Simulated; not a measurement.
**Where Ti_Zr puts its levels in the gap of ZrO2 (P2_1/c)**

Aim: at which Fermi levels does Ti_Zr in ZrO2 (P2_1/c) change its charge? The model is a cell of 96 host atoms with 1 Zr taken out and 1 Ti put in.

Main program and level: unnamed code; place-levels on r2SCAN runs: charge-transition levels and formation energies with image-charge correction and potential alignment at the atomic sites; PAW set soft_1.

## Step 1: Starting point

The cell holds 96 atoms: 31 Zr, 64 O and 1 Ti. Cell: a = 10.304 Å, b = 10.454 Å, c = 10.658 Å, α = 90.0°, β = 99.4°, γ = 90.0°. It derives from ZrO2 (space group P2_1/c). Nearest the centre at fractional (0.638, 0.521, 0.605): Ti88 at 0.00 Å, O90 at 2.05 Å, O24 at 2.07 Å, O68 at 2.15 Å, O77 at 2.16 Å, O91 at 2.17 Å, O93 at 2.26 Å, O58 at 2.27 Å.

The host's dielectric constants go in as inputs: principal values (4.99, 5.46, 5.48) for the electrons alone, principal values (17.55, 22.75, 24.92) with the ions, computed on the host (DFPT, PBEsol, on the r2SCAN cell), and a cell off the functional's own equilibrium shifts the ionic part.

The cell's shortest repeat is 10.3 Å.

## Step 2: What was run first

A transition level is the Fermi level at which two charge states cost the same, so each charge needs its own total energy, at its own relaxed structure.

Each atom starts 0.05 Å or so off its site in a random direction. Forces are taken at one point at (¼, ¼, ¼). The cell holds 1 electron more than the neutral one, with a uniform background that keeps it neutral on the whole. The electron count is odd, so at least one spin is unpaired; this run locks the moment at 1 μB.

The sampling was tested on the host first: at the k-points planned (1x1x1 shifted 0.25 0.25 0.25) its energy lies 0.000 eV an atom from the dense-mesh value, under the bound of 0.02 eV set for this test; that bounds the host's error, not the defect's.

One of the inputs; charge, spin and start change from state to state.

Contents of qm1_M1.relax/input.yaml:

```yaml
crystal:
  lattice:
    - [10.30448712, 0.0, 0.00352834]
    - [0.0, 10.45403705, 0.0]
    - [-1.74354127, 0.0, 10.51483505]
  atoms:
    - { symbol: Zr, position: [0.36192815, 0.47894413, 0.39512011] }
    - { symbol: Zr, position: [0.36192815, 0.27105587, 0.14512011] }
[... 8 atom lines left out ...]
    - { symbol: O, position: [0.4653976, 0.33315554, 0.32798761] }
[... 11 atom lines left out ...]
    - { symbol: O, position: [0.4653976, 0.33315554, 0.82798761] }
    - { symbol: O, position: [0.4653976, 0.41684446, 0.57798761] }
[... 18 atom lines left out ...]
    - { symbol: O, position: [0.27519842, 0.62868602, 0.51104655] }
[... 5 atom lines left out ...]
    - { symbol: Zr, position: [0.86192815, 0.47894413, 0.39512011] }
[... 8 atom lines left out ...]
    - { symbol: O, position: [0.72480158, 0.37131398, 0.48895345] }
[... 2 atom lines left out ...]
    - { symbol: Zr, position: [0.86192815, 0.47894413, 0.89512011] }
    - { symbol: Zr, position: [0.86192815, 0.27105587, 0.64512011] }
[... 5 atom lines left out ...]
    - { symbol: O, position: [0.72480158, 0.37868602, 0.73895345] }
[... 3 atom lines left out ...]
    - { symbol: O, position: [0.9653976, 0.41684446, 0.57798761] }
[... 2 atom lines left out ...]
    - { symbol: Zr, position: [0.63807185, 0.72894413, 0.35487989] }
[... 1 atom line left out ...]
    - { symbol: O, position: [0.5346024, 0.58315554, 0.42201239] }
[... 8 atom lines left out ...]
    - { symbol: Zr, position: [0.86192815, 0.77105587, 0.64512011] }
    - { symbol: Zr, position: [0.63807185, 0.72894413, 0.85487989] }
    - { symbol: Ti, position: [0.63807185, 0.52105587, 0.60487989] }
    - { symbol: O, position: [0.5346024, 0.58315554, 0.92201239] }
    - { symbol: O, position: [0.5346024, 0.66684446, 0.67201239] }
    - { symbol: O, position: [0.77519842, 0.62868602, 0.51104655] }
[... 1 atom line left out ...]
    - { symbol: O, position: [0.77519842, 0.62131398, 0.76104655] }
[... 2 atom lines left out ...]
    - { symbol: O, position: [0.9653976, 0.91684446, 0.57798761] }
  host:
    repeats: [2, 2, 2]
    atoms:
      - { symbol: Zr, position: [0.7238563, 0.95788826, 0.79024022] }
      - { symbol: Zr, position: [0.7238563, 0.54211174, 0.29024022] }
      # ... 10 more atoms of the perfect host
total_charge: -1
basis:
  ecutwfc: 500
  xc_grid: 2
hamiltonian:
  xc: r2scan
  pseudopotentials: { kind: paw, paw: { folder: soft_1 } }
kpoints:
  mp_grid: { grid: [1, 1, 1], shift: [0.25, 0.25, 0.25] }
magnetization:
  spin_polarized: true
  initial_magnetization: 1
  spin_locking: { lock_magnetization: hard }
scf:
  occupations: { method: fixed }
  max_iter: 80
output:
  forces: true
  charged_corrections:
    epsilon: [[5.41, 0.0, 0.17], [0.0, 5.46, 0.0], [0.17, 0.0, 5.06]]
    static_epsilon: [[24.57, 0.0, 1.56], [0.0, 22.75, 0.0], [1.56, 0.0, 17.9]]
    defect_position: [0.638072, 0.521056, 0.60488]
relax:
  f_tol: 0.02
  max_steps: 80
  random_displacement: { amplitude: 0.05, seed: 3391 }
checkpoint:
  write: "../qm1_M1.relax.run"
  compress: false
  write_wavefunctions: true
  write_every: 100000
```

Command:

```sh
> dft run input.yaml --threads 8 --pin off --max-ram 15073MiB --backend cpu --events-out ev --progress --plain --runs-dir out
```

Defect states can disperse in a cell of this size, so the energy is taken again at a 2×2×2 shifted mesh, on the relaxed structure.

The run of this state that the levels use, under r2SCAN:

Contents of qm1_M1.point/input.yaml:

```yaml
crystal:
  checkpoint: "../qm1_M1.relax.run"
  host: checkpoint
total_charge: -1
basis:
  ecutwfc: 500
  xc_grid: 2
hamiltonian:
  xc: r2scan
  pseudopotentials: { kind: paw, paw: { folder: soft_1 } }
kpoints:
  mp_grid: { grid: [2, 2, 2], shift: [0.5, 0.5, 0.5] }
magnetization:
  spin_polarized: true
  initial_magnetization: 1
  spin_locking: { lock_magnetization: hard }
scf:
  occupations: { method: fermi_dirac, width: 0.01 }
  max_iter: 80
output:
  forces: true
  eigenvalues: true
  charged_corrections:
    epsilon: [[5.41, 0.0, 0.17], [0.0, 5.46, 0.0], [0.17, 0.0, 5.06]]
    static_epsilon: [[24.57, 0.0, 1.56], [0.0, 22.75, 0.0], [1.56, 0.0, 17.9]]
    defect_position: [0.638072, 0.521056, 0.60488]
  eigenstates: { localisation: true }
  populations: true
  efg: {}
  band_densities: [{ bands: [v1, v1] }, { bands: [c1, c1] }]
  write_density: true
  write_potential: true
  volumetric_format: npy
  elf: true
checkpoint:
  read: "../qm1_M1.relax.run"
  write: "../qm1_M1.point.run"
  compress: false
  write_wavefunctions: false
  write_every: 100000
```

Relaxations under r2SCAN at one point at (¼, ¼, ¼); times on 8 threads of Arm Neoverse V1, shared host:

| charge | moment (μB) | occupations | outcome | steps | largest displacement against the far atoms (Å) | time |
| --- | --- | --- | --- | --- | --- | --- |
| −1 | 1 | fixed | converged | 7 | 0.06 | 8.6 min |
| 0 | 0 | fixed | converged | 7 | 0.12 | 3.9 min |
| +1 | 1 | fixed | converged | 9 | 0.12 | 10 min |

Single points under r2SCAN at a 2×2×2 shifted mesh; times on 8 threads of Arm Neoverse V1, shared host:

| charge | moment (μB) | occupations | outcome | time |
| --- | --- | --- | --- | --- |
| −1 | 1 | fermi-dirac | converged | 6.9 min |
| 0 | 0 | fermi-dirac | converged | 3 min |
| +1 | 1 | fermi-dirac | converged | 8.1 min |

Distances (Å) from Ti88 to the nearest atoms after relaxation with r2SCAN:

| charge | moment (μB) | 1. | 2. | 3. | 4. | 5. | 6. |
| --- | --- | --- | --- | --- | --- | --- | --- |
| −1 | 1 | O 2.03 | O 2.05 | O 2.06 | O 2.18 | O 2.19 | O 2.26 |
| 0 | 0 | O 1.87 | O 1.92 | O 2.02 | O 2.10 | O 2.11 | O 2.33 |
| +1 | 1 | O 1.87 | O 1.91 | O 2.02 | O 2.11 | O 2.12 | O 2.35 |

## Step 3: place-levels, r2SCAN

A charged cell interacts with its images and the background, and its potential has another zero than the host's. place-levels removes the first by a point-charge model, screened by the static dielectric constant since the ions have relaxed around the charge, and the second by comparing potentials at atoms far from the defect.

The host is a run of the defect-free crystal in the same cutoffs, grids and k-points, so that basis and sampling errors cancel in part in the differences. The host is run in a cell of 12 atoms on a matching mesh. Its band edges are searched through the zone by a band path, so the gap is smaller than, or equal to, that on the mesh. Chemical potentials are energies per atom of Zr (hcp) and Ti (hcp), run with the same functional and cutoff.

Contents of levels.point.yaml:

```yaml
host:
  run: host.point.run
states: [qm1_M1.point.run, q0.point.run, qp1_M1.point.run]
geometry_from:
  qm1_M1.point.run: qm1_M1.relax.run
  q0.point.run: q0.relax.run
  qp1_M1.point.run: qp1_M1.relax.run
  host.point.run: host.relax.run
chemical_potentials:
  Zr:
    energy: -4195.051571
    dataset: "<sha256 of the dataset>"
  Ti:
    energy: -2504.373567
    dataset: <sha256 of the dataset>
epsilon:
  - [5.41, 0.0, 0.17]
  - [0.0, 5.46, 0.0]
  - [0.17, 0.0, 5.06]
static_epsilon:
  - [24.57, 0.0, 1.56]
  - [0.0, 22.75, 0.0]
  - [1.56, 0.0, 17.9]
vertical:
  - { from: qm1_M1.point.run, to: qm1_M1.point_neutral.run }
  - { from: qp1_M1.point.run, to: qp1_M1.point_neutral.run }
```

Command:

```sh
> dft place-levels levels.point.yaml -- --threads 8 --pin off --max-ram 15073MiB
```

Numbers of over 12 decimals in the logs are rounded to 6 here.

What it wrote:

```text
[... repeated set-up lines and file paths are left out, and long positions are rounded to six places ...]
(+1/0) 0.043 eV beneath the valence edge (-0.058 eV without the band-filling correction), in the valence band
(0/-1) 3.331 eV above the valence edge, 0.827 eV under the conduction edge
formation energy of charge +1: +1.776 eV with the Fermi level at the valence edge
formation energy of charge 0: +1.733 eV with the Fermi level at the valence edge
formation energy of charge -1: +5.065 eV with the Fermi level at the valence edge
vertical -1 to 0: no energy, since no alignment is typed
  the change from vertical[0].from (qm1_M1.point.run) to vertical[0].to (qm1_M1.point_neutral.run): by its potential at epsilon [[5.41, 0, 0.17], [0, 5.46, 0], [0.17, 0, 5.06]] it stands at 0.623 0.532 0.599, with an rms radius of about 1.7 Å (1.1 1.0 0.8 Å [...]
vertical +1 to 0: no energy, since no alignment is typed
  the change from vertical[1].from (qp1_M1.point.run) to vertical[1].to (qp1_M1.point_neutral.run): by its potential at epsilon [[5.41, 0, 0.17], [0, 5.46, 0], [0.17, 0, 5.06]] it stands at 1.000 0.014 0.583, with an rms radius of about 5.9 Å (0.3 4.5 3.8 Å [...]
  edges by r2scan, gap 4.159 eV; the host is sampled to repeats of 27.12 Å
  the defect's cells are sampled to repeats of 27.12 Å, like sampling
  charge +1: -169141.8219 eV with its correction of -0.080 eV, at epsilon [[24.57, 0, 1.56], [0, 22.75, 0], [1.56, 0, 17.9]], aligned at sites: -0.1705 eV, mean over 48 atomic sites at or beyond 5.15 Å from the defect at [0.6381, 0.5211, 0.6049], with [...]
  charge 0: +0.000 eV for its dipole among its images, +0.029 omitted
  charge -1: -169118.4995 eV with its correction of +0.171 eV, at epsilon [[24.57, 0, 1.56], [0, 22.75, 0], [1.56, 0, 17.9]], aligned at sites: -0.0808 eV, mean over 48 atomic sites at or beyond 5.15 Å from the defect at [0.6381, 0.5211, 0.6049], with [...]
  of states[2] (qp1_M1.point.run): it parts from the run at its places by a charge that spreads by about 4.5 Å along one vector (1.8 Å or more is wide), by its potential at epsilon [[5.41, 0, 0.17], [0, 5.46, 0], [0.17, 0, 5.06]], taken for that of held ions [...]
  of states[1] (q0.point.run): its displacements don't fall off away from the defect: farther atoms stand 0.012 Å off the host's places. [...]
  of states[0] (qm1_M1.point.run): stability_check_not_made
  of vertical[0].from (qm1_M1.point.run): stability_check_not_made
  of vertical[1].from (qp1_M1.point.run): its displacements don't fall off away from the defect: farther atoms stand 0.021 Å off the host's places. [...]
  of vertical[1].to (qp1_M1.point_neutral.run): its displacements don't fall off away from the defect: farther atoms stand 0.021 Å off the host's places. [...]
```

Run time: 0.44 s. Hardware: 8 threads of Arm Neoverse V1, shared host.

Levels between the charges placed, in eV above the valence top:

|  | gap (eV) | (+1/0) | (0/−1) |
| --- | --- | --- | --- |
| r2SCAN | 4.16 | -0.04 | 3.33 |

Corrections by state:

| charge | moment (μB) | image terms and alignment (eV) | band filling (eV) | ε used | over the lowest of its charge, as the program ranks them, band filling apart (eV) |
| --- | --- | --- | --- | --- | --- |
| +1 | 1.0 | -0.080 | -0.015 | principal values (17.55, 22.75, 24.92) | 0.000 |
| 0 | 0.0 | 0.000 | - | - | 0.000 |
| −1 | 1.0 | 0.171 | - | principal values (17.55, 22.75, 24.92) | 0.000 |

The charged structures listed were also run neutral, and place-levels reads from each pair, by the potential or the spins, how wide the charge is by which they differ; that can be the carrier of either run.

| charge | rms radius (Å) | spread where it is widest against the cell (Å) | wide from (Å) | reading |
| --- | --- | --- | --- | --- |
| +1 | 5.9 | 4.48 | 1.81 | wide |
| −1 | 1.7 | 1.07 | 1.76 | narrow |

The neutral runs of these pairs need not share the spin of the lowest neutral state, and very wide values only mean spread over the cell.

From the program's caveats on the states, each cut to its opening words:

- charge +1 (1 μB): it parts from the run at its places by a charge that spreads by about 4.5 Å along one vector (1.8 Å or more is wide), by its potential at epsilon [[5.41, 0, [...]
- charge +1 (1 μB): a band-filling correction moves a carrier to the host's band edge, which changes its energy by -0.015 eV
- charge +1 (1 μB): the far atoms show a dipole or second moment of the defect's charge, for which the correction takes or leaves out 0.08 eV: further moments aren't read, and the [...]
- charge +1 (1 μB): its displacements don't fall off away from the defect: farther atoms stand 0.021 Å off the host's places
- charge +1 (1 μB), −1 (1 μB): flagged: stability check not made
- charge 0: its displacements don't fall off away from the defect: farther atoms stand 0.012 Å off the host's places

The host's formation energy from the elements is -3.743 eV per atom; it sets how far the chemical potentials can move.

Limit set by the element alone; other compounds of these elements are not counted. Chemical potentials from the elements' reference states: O 0.00 eV, Zr -11.23 eV, Ti 0.00 eV. Formation energies (O-rich), with the Fermi level at the valence top and at the conduction bottom (gap 4.16 eV):

| charge | at valence top (eV) | at conduction bottom (eV) | correction included (eV) |
| --- | --- | --- | --- |
| +1 | -9.45 | -5.29 | -0.10 |
| 0 | -9.49 | -9.49 | 0.00 |
| −1 | -6.16 | -10.32 | 0.17 |

| Fermi level (eV) | lowest formation energy (eV) |
| --- | --- |
| 0.00 | -9.49 |
| 0.38 | -9.49 |
| 0.76 | -9.49 |
| 1.13 | -9.49 |
| 1.51 | -9.49 |
| 1.89 | -9.49 |
| 2.27 | -9.49 |
| 2.65 | -9.49 |
| 3.03 | -9.49 |
| 3.40 | -9.57 |
| 3.78 | -9.94 |
| 4.16 | -10.32 |

Limit set by the element alone; other compounds of these elements are not counted. Chemical potentials from the elements' reference states: Zr 0.00 eV, O -5.61 eV, Ti 0.00 eV. Formation energy by charge state (Zr-rich; gap 4.16 eV):

| charge | at valence top (eV) | at conduction bottom (eV) | correction included (eV) |
| --- | --- | --- | --- |
| +1 | 1.78 | 5.93 | -0.10 |
| 0 | 1.73 | 1.73 | 0.00 |
| −1 | 5.06 | 0.91 | 0.17 |

(Fermi level (eV), lowest formation energy (eV)): (0.00, 1.73), (0.38, 1.73), (0.76, 1.73), (1.13, 1.73), (1.51, 1.73), (1.89, 1.73), (2.27, 1.73), (2.65, 1.73), (3.03, 1.73), (3.40, 1.66), (3.78, 1.28), (4.16, 0.91)

## Step 4: Effect of the sampling

The relaxations' own energies give the levels at their sampling, for comparison.

Contents of levels.relax_mesh.yaml:

```yaml
host:
  run: host.relax.run
states: [qm1_M1.relax.run, q0.relax.run, qp1_M1.relax.run]
chemical_potentials:
  Zr:
    energy: -4195.051571
    dataset: "<sha256 of the dataset>"
  Ti:
    energy: -2504.373567
    dataset: <sha256 of the dataset>
```

Command:

```sh
> dft place-levels levels.relax_mesh.yaml -- --threads 8 --pin off --max-ram 15073MiB
```

What it wrote:

```text
[...]
(0/-1) 3.330 eV above the valence edge, 0.828 eV under the conduction edge
formation energy of charge +1: +1.776 eV with the Fermi level at the valence edge
formation energy of charge 0: +1.734 eV with the Fermi level at the valence edge
formation energy of charge -1: +5.064 eV with the Fermi level at the valence edge
  edges by r2scan, gap 4.159 eV; the host is sampled to repeats of 14.68 Å
[... the lines on each state left out ...]
```

Wall time 0.14 s (8 threads).

Levels between neighbouring charges, in eV above the valence top:

|  | gap (eV) | (+1/0) | (0/−1) |
| --- | --- | --- | --- |
| one point at (¼, ¼, ¼) | 4.16 | -0.04 | 3.33 |
| a 2×2×2 shifted mesh | 4.16 | -0.04 | 3.33 |

Going from one point at (¼, ¼, ¼) to a 2×2×2 shifted mesh moves the levels that carry no band-filling term by up to 0.00 eV and formation energies against the elements by up to 0.00 eV; band-filling terms, which differ between samplings, are in these energies.

## Step 5: What came out

```json
{
  "gap of the host": "4.16 eV (r2SCAN)",
  "level (plus 1/0)": "0.04 eV below the valence top (-0.06 eV above the valence top without the band-filling term)",
  "level (0/minus 1)": "3.33 eV above the valence top",
  "lowest of the charges placed, just above the valence top (0.02 eV)": "0",
  "lowest of the charges placed, just below the conduction bottom (0.02 eV)": "−1",
  "lowest formation energy at mid-gap of the charges run, O-rich": "-9.49 eV",
  "lowest formation energy at mid-gap of the charges run, Zr-rich": "1.73 eV"
}
```

In words: Of the charges placed (−1, 0 and +1), the lowest changes at 3.33 eV (0/−1) above the valence top, in a gap of 4.16 eV. Charges below −1 were not placed, so these runs say nothing of levels that involve them. States placed: +1 at 1 μB; 0 at 0 μB; −1 at 1 μB. Other spin states or structures, where not listed, weren't placed. The program finds carriers beyond a band edge of the host and adds a band-filling term at charge +1 (-0.02 eV); steps to such a charge show no bound level, and a defect level inside a band would be read the same way. Ti is taken at its element; compounds, which aren't counted here, bound the chemical potentials and would shift these formation energies. The lowest formation energy (O-rich) is negative across the gap, so the defect would form by itself: these chemical potentials lie beyond what competing compounds allow, or the host is unstable against it. Going from one point at (¼, ¼, ¼) to a 2×2×2 shifted mesh moves the levels that carry no band-filling term by up to 0.00 eV and formation energies against the elements by up to 0.00 eV; band-filling terms, which differ between samplings, are in these energies. Limits: r2SCAN makes the gap too small and tends to spread out bound carriers; where a gas molecule sets a chemical potential or the host's formation energy, its binding is uncorrected.

[Logs are printed without paths, hosts, clocks, repeated set-up lines and the standing remarks that a program may print on its own settings, such as how far it seeks lower states.]

[Hosts, paths, dates, database ids (printed as entryN), source tags and the programs' standing remarks are cut or masked in the printed files.]

[Where a table of states has a column of steps, it counts the stored structures, which are thinned; the runs took as many ionic steps or more.]

[A defect's name tells the site on which it was built; relaxed atoms can leave that site.]

[For some hosts the program warned that the k-mesh of the response run may be too coarse for force constants and the static dielectric constant; such warnings are not shown here.]
